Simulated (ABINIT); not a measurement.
# GaN (F-43m): changed settings of a GW run in ABINIT, part 2 of 2

A base run on GaN (F-43m), then changed inputs.

ABINIT 10.8.3.22 (patched build); PBE and many-body steps on it, plane waves. Known limits of the many-body steps: not at the basis limit; exchange with frozen shells missing; no spin-orbit coupling; coarse k mesh.

So far. Step 3 (Base): The gap on the mesh goes from 1.76 eV to 1.93 eV, a correction of +0.17 eV. Step 5 (Broadening of the poles): Against G0W0 in ABINIT (4×4×4 mesh, 23 bands, screening to 108.8 eV, Godby-Needs plasmon pole), the gap moves by +0.000 eV.

## (7) Scissors in G

Level of this step: G0W0 on PBE, plane waves, norm-conserving pseudopotentials (ABINIT).

The input, run.abi:

```
acell 3*1.0 Angstrom
rprim 
  0.000000000000 2.253500607500 2.253500607500
  2.253500607500 0.000000000000 2.253500607500
  2.253500607500 2.253500607500 0.000000000000
ntypat 2
znucl 31 7
natom 2
typat 1 2
xred 
  0.000000000000 0.000000000000 0.000000000000
  0.750000000000 0.750000000000 0.750000000000
pp_dirpath "pseudos"
pseudos "Ga.upf, N.upf"
ecut 36
ngkpt 4 4 4
nshiftk 1
shiftk 0 0 0
kptopt 1
chksymbreak 0
istwfk *1
occopt 1
irdwfk 1
optdriver 4
nband 23
gwcalctyp 0
ecutsigx 36
symsigma 1
nkptgw 1
kptgw 
  0.0000000000 0.0000000000 0.0000000000
bdgw 
  7 13
ecuteps 4
irdscr 1
ppmodel 1
mbpt_sciss 1.0 eV
indata_prefix "in"
outdata_prefix "out"
tmpdata_prefix "tmp"
```

Command:

```
> abinit run.abi > log
```

The program printed:

```text
.Version 10.8.3.22 of ABINIT. v10.8.2 released Aug 2026.

 Symmetries : space group F-4 3 m (#216); Bravais cF (face-center cubic)
[... echo of the input left out ...]
== DATASET  1 ==================================================================
-   mpi_nproc: 1, omp_nthreads: -1 (-1 if OMP is not activated)

--- !DatasetInfo
iteration_state: {dtset: 1, }
dimensions: {natom: 2, nkpt: 8, mband: 23, nsppol: 1, nspinor: 1, nspden: 1, mpw: 1639, }
cutoff_energies: {ecut:  36.0, pawecutdg:  -1.0, }
electrons: {nelect:   1.80000000E+01, charge:   0.00000000E+00, occopt:   1.00000000E+00, tsmear:   1.00000000E-02, }

 SIGMA: Calculation of the GW corrections

 Based on a program developped by R.W. Godby, V. Olevano, G. Onida, and L. Reining.
 Incorporated in ABINIT by V. Olevano, G.-M. Rignanese, and M. Torrent.
.Using double precision arithmetic ; gwpc =  8

[... cell and pseudopotentials left out ...]
--------------------------------------------------------------------------------

 ==== K-mesh for the wavefunctions ====
 Number of points in the irreducible wedge :     8
[... list of points left out ...]
 Together with 24 symmetry operations and time-reversal symmetry
 yields    64 points in the full Brillouin Zone.

 ==== Q-mesh for screening function ====
 Number of points in the irreducible wedge :     8
[... list of points left out ...]
 Together with 24 symmetry operations and time-reversal symmetry
 yields    64 points in the full Brillouin Zone.

 vcoul_init : cutoff-mode = AUXILIARY_FUNCTION
 q-points for optical limit:   1
     1)      0.000010    0.000020    0.000030
 setmesh: FFT mesh size selected  =    36x   36x   36
          total number of points  =        46656

 Number of electrons calculated from density =   18.0000; Expected =   18.0000
[...]
number of frequencies for dSigma/dE                 9
 frequency step for dSigma/dE [eV]                0.25
 number of omega for Sigma on real axis              0
 max omega for Sigma on real axis  [eV]           0.00
 zcut for avoiding poles [eV]                     0.10
 scissor energy [eV]                              1.00

 EPSILON^-1 parameters (SCR file):
 dimension of the eps^-1 matrix on file             59
 dimension of the eps^-1 matrix used                59
 number of plane-waves for wavefunctions          1639
 number of bands                                    23
 number of q-points in IBZ                           8
 number of frequencies                               2
 number of real frequencies                          1
 number of imag frequencies                          1

 matrix elements of self-energy operator (all in [eV])

 Perturbative Calculation

--- !SelfEnergy_ee
iteration_state: {dtset: 1, }
kpoint     : [   0.000,    0.000,    0.000, ]
spin       : 1
KS_gap     :    1.759
QP_gap     :    2.035
Delta_QP_KS:    0.276
data: !SigmaeeData |
     Band     E0 <VxcDFT>   SigX SigC(E0)      Z dSigC/dE  Sig(E)    E-E0       E
        7   5.322 -18.371 -21.390   3.882   0.794  -0.259 -17.686   0.685   6.007
        8   5.322 -18.371 -21.390   3.882   0.794  -0.259 -17.686   0.685   6.007
        9   5.322 -18.371 -21.390   3.882   0.794  -0.259 -17.686   0.685   6.007
       10   7.081 -13.883  -9.640  -3.290   0.818  -0.222 -12.922   0.962   8.042
       11  15.678 -12.123  -7.129  -4.043   0.831  -0.204 -11.163   0.960  16.638
       12  15.678 -12.123  -7.129  -4.043   0.831  -0.204 -11.163   0.960  16.638
       13  15.678 -12.123  -7.129  -4.043   0.831  -0.204 -11.163   0.960  16.638

== END DATASET(S) ==============================================================
================================================================================

 -outvars: echo values of variables after computation  --------
           etotal      0.0000000000E+00
            nband          23
             nkpt           8
          spgroup         216
 [... the other variables as echoed above ...]

 Calculation completed.
```

It took 2.2 s on 1 MPI rank of Arm Neoverse V2, shared host; peak memory 0.13 GiB.

Numbers from this step:

- G0W0 gap on the points computed: 2.035 eV
- starting gap on the mesh: 1.759 eV
- k of the valence top: 0, 0, 0
- k of the conduction bottom: 0, 0, 0
- Z at the valence top: 0.794
- Z at the conduction bottom: 0.818
- least direct G0W0 gap on the computed points: 2.035 eV

## (8) Exchange cutoff of one hartree

run.abi, as its differences from that of step 7:

```diff
@@ -26,3 +26,3 @@
 gwcalctyp 0
-ecutsigx 36
+ecutsigx 1
 symsigma 1
@@ -36,3 +36,2 @@
 ppmodel 1
-mbpt_sciss 1.0 eV
 indata_prefix "in"
```

Command:

```
> abinit run.abi > log
```

The program printed:

```text
.Version 10.8.3.22 of ABINIT. v10.8.2 released Aug 2026.

 Symmetries : space group F-4 3 m (#216); Bravais cF (face-center cubic)
[... echo of the input left out ...]
== DATASET  1 ==================================================================
-   mpi_nproc: 1, omp_nthreads: -1 (-1 if OMP is not activated)

--- !DatasetInfo
iteration_state: {dtset: 1, }
dimensions: {natom: 2, nkpt: 8, mband: 23, nsppol: 1, nspinor: 1, nspden: 1, mpw: 1639, }
cutoff_energies: {ecut:  36.0, pawecutdg:  -1.0, }
electrons: {nelect:   1.80000000E+01, charge:   0.00000000E+00, occopt:   1.00000000E+00, tsmear:   1.00000000E-02, }

 SIGMA: Calculation of the GW corrections

 Based on a program developped by R.W. Godby, V. Olevano, G. Onida, and L. Reining.
 Incorporated in ABINIT by V. Olevano, G.-M. Rignanese, and M. Torrent.
.Using double precision arithmetic ; gwpc =  8

[... cell and pseudopotentials left out ...]
--------------------------------------------------------------------------------

 ==== K-mesh for the wavefunctions ====
 Number of points in the irreducible wedge :     8
[... list of points left out ...]
 Together with 24 symmetry operations and time-reversal symmetry
 yields    64 points in the full Brillouin Zone.

 ==== Q-mesh for screening function ====
 Number of points in the irreducible wedge :     8
[... list of points left out ...]
 Together with 24 symmetry operations and time-reversal symmetry
 yields    64 points in the full Brillouin Zone.

 vcoul_init : cutoff-mode = AUXILIARY_FUNCTION
 q-points for optical limit:   1
     1)      0.000010    0.000020    0.000030
 setmesh: FFT mesh size selected  =    20x   20x   20
          total number of points  =         8000

 Number of electrons calculated from density =   18.0000; Expected =   18.0000
[...]
number of q-points in BZ                           64
 number of frequencies for dSigma/dE                 9
 frequency step for dSigma/dE [eV]                0.25
 number of omega for Sigma on real axis              0
 max omega for Sigma on real axis  [eV]           0.00
 zcut for avoiding poles [eV]                     0.10

 EPSILON^-1 parameters (SCR file):
 dimension of the eps^-1 matrix on file             59
 dimension of the eps^-1 matrix used                 9
 number of plane-waves for wavefunctions          1639
 number of bands                                    23
 number of q-points in IBZ                           8
 number of frequencies                               2
 number of real frequencies                          1
 number of imag frequencies                          1

 matrix elements of self-energy operator (all in [eV])

 Perturbative Calculation

--- !SelfEnergy_ee
iteration_state: {dtset: 1, }
kpoint     : [   0.000,    0.000,    0.000, ]
spin       : 1
KS_gap     :    1.759
QP_gap     :    0.703
Delta_QP_KS:   -1.055
data: !SigmaeeData |
     Band     E0 <VxcDFT>   SigX SigC(E0)      Z dSigC/dE  Sig(E)    E-E0       E
        7   5.322 -18.371 -14.580   3.434   0.833  -0.201 -12.354   6.018  11.340
        8   5.322 -18.371 -14.580   3.434   0.833  -0.201 -12.354   6.018  11.340
        9   5.322 -18.371 -14.580   3.434   0.833  -0.201 -12.354   6.018  11.340
       10   7.081 -13.883  -4.523  -3.476   0.843  -0.186  -8.921   4.962  12.043
       11  15.678 -12.123  -3.793  -3.883   0.843  -0.186  -8.374   3.749  19.427
       12  15.678 -12.123  -3.793  -3.883   0.843  -0.186  -8.374   3.749  19.427
       13  15.678 -12.123  -3.793  -3.883   0.843  -0.186  -8.374   3.749  19.427

== END DATASET(S) ==============================================================
================================================================================

 -outvars: echo values of variables after computation  --------
           etotal      0.0000000000E+00
            nband          23
             nkpt           8
          spgroup         216
 [... the other variables as echoed above ...]

 Calculation completed.
```

Run time: 1.7 s. Hardware: 1 MPI rank; peak memory 0.11 GiB.

The run ended normally, though the input holds a fault or crude settings.

The fault put into this input: exchange cutoff of one hartree. It printed a gap of 0.70 eV, an artefact of the input.

## (9) Another k mesh than the file's

run.abi, as its differences from that of step 8:

```diff
@@ -15,3 +15,3 @@
 ecut 36
-ngkpt 4 4 4
+ngkpt 5 5 5
 nshiftk 1
@@ -26,3 +26,3 @@
 gwcalctyp 0
-ecutsigx 1
+ecutsigx 36
 symsigma 1
```

Command:

```
> abinit run.abi > log
```

The program printed:

```text
.Version 10.8.3.22 of ABINIT. v10.8.2 released Aug 2026.

 Symmetries : space group F-4 3 m (#216); Bravais cF (face-center cubic)
================================================================================
 Values of the parameters that define the memory need of the present run
     intxc =       0    ionmov =       0      iscf =       7    lmnmax =       6
     lnmax =       6     mgfft =      36  mpssoang =       3    mqgrid =    3001
     natom =       2  nloc_mem =       1    nspden =       1   nspinor =       1
    nsppol =       1      nsym =      24    n1xccc =    2501    ntypat =       2
    occopt =       1   xclevel =       2
-    mband =          23        mffmem =           1         mkmem =          10
       mpw =        1639          nfft =       46656          nkpt =          10
================================================================================
  Rough estimation (10% accuracy) of disk space for files :
================================================================================

--------------------------------------------------------------------------------
------------- Echo of variables that govern the present computation ------------
--------------------------------------------------------------------------------
 -outvars: echo values of preprocessed input variables --------
            acell      1.8897261259E+00  1.8897261259E+00  1.8897261259E+00 Bohr

             bdgw           7      13
      chksymbreak           0
             ecut      3.60000000E+01 Hartree
          ecuteps      4.00000000E+00 Hartree
         ecutsigx      3.60000000E+01 Hartree
          ecutwfn      3.60000000E+01 Hartree
-          fftalg         112
           irdscr           1
           irdwfk           1

              ixc     -101130
[...]
SIGMA: Calculation of the GW corrections

 Based on a program developped by R.W. Godby, V. Olevano, G. Onida, and L. Reining.
 Incorporated in ABINIT by V. Olevano, G.-M. Rignanese, and M. Torrent.
.Using double precision arithmetic ; gwpc =  8

 Real(R)+Recip(G) space primitive vectors, cartesian coordinates (Bohr,Bohr^-1):
 R(1)=  0.0000000  4.2584990  4.2584990  G(1)= -0.1174123  0.1174123  0.1174123
 R(2)=  4.2584990  0.0000000  4.2584990  G(2)=  0.1174123 -0.1174123  0.1174123
 R(3)=  4.2584990  4.2584990  0.0000000  G(3)=  0.1174123  0.1174123 -0.1174123
 Unit cell volume ucvol=  1.5445417E+02 bohr^3
 Angles (23,13,12)=  6.00000000E+01  6.00000000E+01  6.00000000E+01 degrees

--- Pseudopotential description ------------------------------------------------
- Ga Generated using ONCVPSP code by D. R. Hamann
- 31.00000  13.00000  171031                  znucl, zion, pspdat
12 -101130 2 -1 1902                          pspcod,pspxc,lmax,lloc,mmax
     nproj     2     2     2
  pspatm : epsatm=   24.69408211
         --- l  ekb(1:nproj) -->
[...]
pspatm: atomic psp has been read  and splines computed

- N Generated using ONCVPSP code by D. R. Hamann
-  7.00000   5.00000  171031                  znucl, zion, pspdat
12 -101130 1 -1 1058                          pspcod,pspxc,lmax,lloc,mmax
     nproj     2     2     0
  pspatm : epsatm=    5.20977870
         --- l  ekb(1:nproj) -->
             0    7.494509    0.636305
             1   -4.293905   -1.006988
 pspatm: atomic psp has been read  and splines computed

   5.38269495E+02                                ecore*ucvol(ha*bohr**3)
--------------------------------------------------------------------------------

--- !ERROR
message: |
    Cannot continue, basic dimensions/parameters reported in the header do not agree with input file.
    Check consistency between the content of the WFK external file and the input file.

--- from the log ---
Cannot continue, basic dimensions/parameters reported in the header do not agree with input file.
    Check consistency between the content of the WFK external file and the input file.
```

Elapsed: 1.2 s, on 1 MPI rank; peak memory 0.05 GiB.

The run stopped with an error after 1.2 s.

The program's words: Cannot continue, basic dimensions/parameters reported in the header do not agree with input file. Check consistency between the content of the WFK external file and the input file.

The fault put into this input: another k mesh than the file's.

## (10) Side by side

Times are wall times on 1 MPI rank of Arm Neoverse V2, shared host, good to a factor of about two. A run's time includes the screening step that it read.

| run | mesh | bands | screening cutoff (eV) | DFT gap (eV) | gap on the mesh (eV) | direct (eV) | ε∞ used | time |
| --- | --- | --- | --- | --- | --- | --- | --- | --- |
| base | 4×4×4 | 23 | 108.8 | 1.759 | 1.928 | 1.928 | 9.31 | 7.6 s |
| smaller part of the screening matrix | 4×4×4 | 23 | 54.4 | 1.759 | 1.756 | 1.756 | 9.31 | 7.3 s |
| broadening of the poles | 4×4×4 | 23 | 108.8 | 1.759 | 1.928 | 1.928 | 9.31 | 7.6 s |
| exchange cutoff | 4×4×4 | 23 | 108.8 | 1.759 | 1.667 | 1.667 | 9.31 | 7.4 s |
| scissors in G | 4×4×4 | 23 | 108.8 | 1.759 | 2.035 | 2.035 | 9.31 | 7.6 s |

## (11) What came out

```
base                                 : 1.928 eV
smaller part of the screening matrix : 1.756 eV
broadening of the poles              : 1.928 eV
exchange cutoff                      : 1.667 eV
scissors in G                        : 2.035 eV
known limits                         : not at the basis limit; exchange with frozen shells missing; no spin-orbit coupling; coarse k mesh
```

Smaller part of the screening matrix: −0.172 eV against base (keys changed: ecuteps). Broadening of the poles: no change against base (keys changed: zcut). Exchange cutoff: −0.261 eV against base (keys changed: ecutsigx). Scissors in G: +0.107 eV against base (keys changed: mbpt_sciss). Bands and cutoff are finite, so the gap is not at the basis limit. The miss can reach some tenths of an eV and take either sign; the mesh is an error of its own. In the G0W0 runs levels were corrected at 1 k point alone, so a gap called «on the mesh» is the least over those, and an edge elsewhere would be missed. The 4×4×4 mesh is coarse for this cell, which bears on the long-range parts of exchange and screening. The norm-conserving file of at least one element keeps a d shell over frozen s and p shells of the same row. Exchange with those shells is missing from the self-energy, an error of 0.3 to 0.9 eV in cases checked, whose sign depends on which edge lies on those atoms. The many-body steps are scalar-relativistic: spin-orbit coupling is not in them.

[Paths, hosts, dates, memory and timing lines, banners, echoed tables and standing remarks are left out of the program output.]

[Logs are printed without paths, hosts, clocks, repeated set-up lines and the standing remarks that a program may print on its own settings, such as how far it seeks lower states.]

[Runs of the session that timed out or met a known fault of the program may be left out.]

[Hosts, paths, dates, database ids (printed as entryN), source tags and the programs' standing remarks are cut or masked in the printed files.]

[G0W0 gaps are taken among the corrected bands and points alone; a level outside them can change the order at an edge.]

[Where the unnamed code stands beside ABINIT at settings called matched, ABINIT's density can come from a denser mesh and the files from another edition; pairs whose starting gaps differed by over 0.03 eV were left out, so agreement reads better than it is.]
